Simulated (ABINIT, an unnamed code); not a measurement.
# Converging GW for KIO3 (R3c) in ABINIT, part 2 of 2

What does each rung of G0W0 on KIO3 (R3c) buy?

ABINIT 10.8.3; PBEsol and many-body steps on it, plane waves. Known limits of the many-body steps: not at the basis limit; no spin-orbit coupling; coarse k mesh.

So far. Step 3 (Screening, 2×2×2 mesh, 91 bands, screening to 76.2 eV): Local fields lower ε∞ by 15 %. On a Γ-centred mesh this coarse the value itself is usually too large, while a short band sum pulls it down. Step 4 (91 bands, 76.2 eV): The gap on the mesh goes from 2.81 eV to 4.63 eV, a correction of +1.82 eV.

### Step 6. 222 bands, 141.5 eV

This step: G0W0 on PBEsol, plane waves, norm-conserving pseudopotentials.

Contents of run.abi:

```
acell 3*1.0 Angstrom
rprim 
  3.140576631896 1.813212763813 5.136469555108
  -3.140576631896 1.813212763813 5.136469555108
  0.000000000000 -3.626425527694 5.136469555084
ntypat 3
znucl 19 53 8
natom 10
typat 1 1 2 2 3 3 3 3 3 3
xred 
  0.245790140000 0.245790140000 0.245790140000
  0.745790140000 0.745790140000 0.745790140000
  0.995903270000 0.995903270000 0.995903270000
  0.495903270000 0.495903270000 0.495903270000
  0.227187760000 0.740064830000 0.853433150000
  0.853433150000 0.227187760000 0.740064830000
  0.740064830000 0.853433150000 0.227187760000
  0.727187760000 0.353433150000 0.240064830000
  0.240064830000 0.727187760000 0.353433150000
  0.353433150000 0.240064830000 0.727187760000
pp_dirpath "pseudos"
pseudos "K.upf, I.upf, O.upf"
ecut 36
ngkpt 2 2 2
nshiftk 1
shiftk 0 0 0
kptopt 1
chksymbreak 0
istwfk *1
occopt 1
irdwfk 1
optdriver 4
nband 222
gwcalctyp 0
ecutsigx 36
symsigma 1
nkptgw 1
kptgw 
  0.0000000000 0.0000000000 0.0000000000
bdgw 
  33 36
ecuteps 5.2
irdscr 1
ppmodel 1
indata_prefix "in"
outdata_prefix "out"
tmpdata_prefix "tmp"
```

Command:

```console
$ OMP_NUM_THREADS=1 mpirun -n 4 abinit run.abi > log
```

Numbers of over 12 decimals in the logs are rounded to 6 here.

The program printed:

```text
.Version 10.8.3 of ABINIT. v10.8.2 released Aug 2026.

 Symmetries : space group R3 c (#161); Bravais hR (rhombohedral)
[... echo of the input left out ...]
== DATASET  1 ==================================================================
-   mpi_nproc: 4, omp_nthreads: 1 (-1 if OMP is not activated)

--- !DatasetInfo
iteration_state: {dtset: 1, }
dimensions: {natom: 10, nkpt: 4, mband: 222, nsppol: 1, nspinor: 1, nspden: 1, mpw: 12262, }
cutoff_energies: {ecut:  36.0, pawecutdg:  -1.0, }
electrons: {nelect:   6.80000000E+01, charge:   0.00000000E+00, occopt:   1.00000000E+00, tsmear:   1.00000000E-02, }

 SIGMA: Calculation of the GW corrections

 Based on a program developped by R.W. Godby, V. Olevano, G. Onida, and L. Reining.
 Incorporated in ABINIT by V. Olevano, G.-M. Rignanese, and M. Torrent.
.Using double precision arithmetic ; gwpc =  8

[... cell and pseudopotentials left out ...]
--------------------------------------------------------------------------------

 ==== K-mesh for the wavefunctions ====
 Number of points in the irreducible wedge :     4
[... list of points left out ...]
 Together with  6 symmetry operations and time-reversal symmetry
 yields     8 points in the full Brillouin Zone.

 ==== Q-mesh for screening function ====
 Number of points in the irreducible wedge :     4
[... list of points left out ...]
 Together with  6 symmetry operations and time-reversal symmetry
 yields     8 points in the full Brillouin Zone.

 vcoul_init : cutoff-mode = AUXILIARY_FUNCTION
 q-points for optical limit:   1
     1)      0.000010    0.000020    0.000030
 setmesh: FFT mesh size selected  =    72x   72x   72
          total number of points  =       373248

 Number of electrons calculated from density =   68.0000; Expected =   68.0000
[...]
number of k-points in IBZ                           4
 number of q-points in IBZ                           4
 number of symmetry operations                       6
 number of k-points in BZ                            8
 number of q-points in BZ                            8
 number of frequencies for dSigma/dE                 9
 frequency step for dSigma/dE [eV]                0.25
 number of omega for Sigma on real axis              0
 max omega for Sigma on real axis  [eV]           0.00
 zcut for avoiding poles [eV]                     0.10

 EPSILON^-1 parameters (SCR file):
 dimension of the eps^-1 matrix on file            645
 dimension of the eps^-1 matrix used               645
 number of plane-waves for wavefunctions         12087
 number of bands                                   222
 number of q-points in IBZ                           4
 number of frequencies                               2
 number of real frequencies                          1
 number of imag frequencies                          1

 matrix elements of self-energy operator (all in [eV])

 Perturbative Calculation

--- !SelfEnergy_ee
iteration_state: {dtset: 1, }
kpoint     : [   0.000,    0.000,    0.000, ]
spin       : 1
KS_gap     :    2.808
QP_gap     :    4.470
Delta_QP_KS:    1.661
data: !SigmaeeData |
     Band     E0 <VxcDFT>   SigX SigC(E0)      Z dSigC/dE  Sig(E)    E-E0       E
       33   1.623 -19.327 -24.481   4.709   0.768  -0.303 -19.669  -0.341   1.282
       34   2.196 -17.146 -20.346   2.789   0.794  -0.260 -17.472  -0.327   1.869
       35   5.004 -13.758  -9.874  -2.255   0.820  -0.220 -12.423   1.335   6.339
       36   5.004 -13.758  -9.874  -2.255   0.820  -0.220 -12.423   1.335   6.339

== END DATASET(S) ==============================================================
================================================================================

 -outvars: echo values of variables after computation  --------
           etotal      0.0000000000E+00
            nband         222
             nkpt           4
          spgroup         161
 [... the other variables as echoed above ...]

 Calculation completed.
```

This step gave:

| Quantity | Value |
| --- | --- |
| G0W0 gap on the points computed | 4.470 eV |
| starting gap on the mesh | 2.808 eV |
| k of the valence top | 0, 0, 0 |
| k of the conduction bottom | 0, 0, 0 |
| Z at the valence top | 0.794 |
| Z at the conduction bottom | 0.82 |
| least direct G0W0 gap on the computed points | 4.470 eV |

Against G0W0 in ABINIT (2×2×2 mesh, 91 bands, screening to 76.2 eV, Godby-Needs plasmon pole), the gap moves by −0.163 eV.

### Step 7. Screening, 2×2×2 mesh, 496 bands, screening to 217.7 eV

This step: RPA screening on PBEsol, plane waves, norm-conserving pseudopotentials.

run.abi, as its differences from that of step 6:

```diff
@@ -31,15 +31,8 @@
 irdwfk 1
-optdriver 4
-nband 222
-gwcalctyp 0
-ecutsigx 36
-symsigma 1
-nkptgw 1
-kptgw 
-  0.0000000000 0.0000000000 0.0000000000
-bdgw 
-  33 36
-ecuteps 5.2
-irdscr 1
-ppmodel 1
+optdriver 3
+nband 496
+ecuteps 8
+inclvkb 2
+awtr 1
+symchi 1
 indata_prefix "in"
```

The program printed:

```text
.Version 10.8.3 of ABINIT. v10.8.2 released Aug 2026.

 Symmetries : space group R3 c (#161); Bravais hR (rhombohedral)
[... echo of the input left out ...]
== DATASET  1 ==================================================================
-   mpi_nproc: 4, omp_nthreads: 1 (-1 if OMP is not activated)

--- !DatasetInfo
iteration_state: {dtset: 1, }
dimensions: {natom: 10, nkpt: 4, mband: 496, nsppol: 1, nspinor: 1, nspden: 1, mpw: 12262, }
cutoff_energies: {ecut:  36.0, pawecutdg:  -1.0, }
[...]
--------------------------------------------------------------------------------
[... chi0 elements left out ...]
 For q-point:  0.000010 0.000020 0.000030
  dielectric constant =   3.4377
  dielectric constant without local fields =   4.0994

  Average fulfillment of the sum rule on Im[epsilon] for q-point    1 :     80.03  [%]
[... wings left out ...]
  q-point number  2        q = ( 0.500000, 0.000000, 0.000000) [r.l.u.]
--------------------------------------------------------------------------------
[... chi0 elements left out ...]
  Average fulfillment of the sum rule on Im[epsilon] for q-point    2 :     82.78  [%]

 [... 2 further q-points ...]
```

This step gave:

- ε∞ with local fields, on this mesh, along the program's q direction: 3.438
- the same without local fields: 4.099
- plasma frequency: 23.11 eV
- plane waves in the screening matrix: 1243

### Step 8. 496 bands, 217.7 eV

This step: G0W0 on PBEsol, plane waves, norm-conserving pseudopotentials.

run.abi, as its differences from that of step 7:

```diff
@@ -31,8 +31,15 @@
 irdwfk 1
-optdriver 3
+optdriver 4
 nband 496
+gwcalctyp 0
+ecutsigx 36
+symsigma 1
+nkptgw 1
+kptgw 
+  0.0000000000 0.0000000000 0.0000000000
+bdgw 
+  33 36
 ecuteps 8
-inclvkb 2
-awtr 1
-symchi 1
+irdscr 1
+ppmodel 1
 indata_prefix "in"
```

The program printed:

```text
.Version 10.8.3 of ABINIT. v10.8.2 released Aug 2026.

 Symmetries : space group R3 c (#161); Bravais hR (rhombohedral)
[... echo of the input left out ...]
== DATASET  1 ==================================================================
-   mpi_nproc: 4, omp_nthreads: 1 (-1 if OMP is not activated)

--- !DatasetInfo
iteration_state: {dtset: 1, }
dimensions: {natom: 10, nkpt: 4, mband: 496, nsppol: 1, nspinor: 1, nspden: 1, mpw: 12262, }
cutoff_energies: {ecut:  36.0, pawecutdg:  -1.0, }
[...]
34   2.196 -17.146 -20.346   2.459   0.789  -0.267 -17.731  -0.585   1.610
       35   5.004 -13.758  -9.874  -2.553   0.817  -0.225 -12.671   1.087   6.091
       36   5.004 -13.758  -9.874  -2.553   0.817  -0.225 -12.671   1.087   6.091

== END DATASET(S) ==============================================================
================================================================================

 -outvars: echo values of variables after computation  --------
           etotal      0.0000000000E+00
            nband         496
             nkpt           4
          spgroup         161
 [... the other variables as echoed above ...]

 Calculation completed.
```

This step gave:

```
G0W0 gap on the points computed              : 4.481 eV
starting gap on the mesh                     : 2.808 eV
k of the valence top                         : 0, 0, 0
k of the conduction bottom                   : 0, 0, 0
least direct G0W0 gap on the computed points : 4.481 eV
```

Against G0W0 in ABINIT (2×2×2 mesh, 222 bands, screening to 141.5 eV, Godby-Needs plasmon pole), the gap moves by +0.011 eV.

### Step 9. The runs together

```csv
run,mesh,bands,screening cutoff (eV),DFT gap (eV),gap on the mesh (eV),direct (eV),ε∞ used
"91 bands, 76.2 eV",2×2×2,91,76.2,2.808,4.633,4.633,3.42
"222 bands, 141.5 eV",2×2×2,222,141.5,2.808,4.470,4.470,3.44
"496 bands, 217.7 eV",2×2×2,496,217.7,2.808,4.481,4.481,3.44
```

### Step 10. What came out

- 91 bands, 76.2 eV: 4.633 eV
- 222 bands, 141.5 eV: 4.470 eV
- 496 bands, 217.7 eV: 4.481 eV
- known limits: not at the basis limit; no spin-orbit coupling; coarse k mesh

**Reading.** From the first rung to the last the gap moves by −0.15 eV. The gap turns back along the series, so no limit is drawn from it. In the G0W0 runs levels were corrected at 1 k point alone, so a gap called «on the mesh» is the least over those, and an edge elsewhere would be missed. The 2×2×2 mesh is coarse for this cell, which bears on the long-range parts of exchange and screening. The many-body steps are scalar-relativistic: spin-orbit coupling is not in them.

[Paths, hosts, dates, memory and timing lines, banners, echoed tables and standing remarks are left out of the program output.]

[Logs are printed without paths, hosts, clocks, repeated set-up lines and the standing remarks that a program may print on its own settings, such as how far it seeks lower states.]

[Runs of the session that timed out or met a known fault of the program may be left out.]

[Hosts, paths, dates, database ids (printed as entryN), source tags and the programs' standing remarks are cut or masked in the printed files.]

[G0W0 gaps are taken among the corrected bands and points alone; a level outside them can change the order at an edge.]

[Where the unnamed code stands beside ABINIT at settings called matched, ABINIT's density can come from a denser mesh and the files from another edition; pairs whose starting gaps differed by over 0.03 eV were left out, so agreement reads better than it is.]
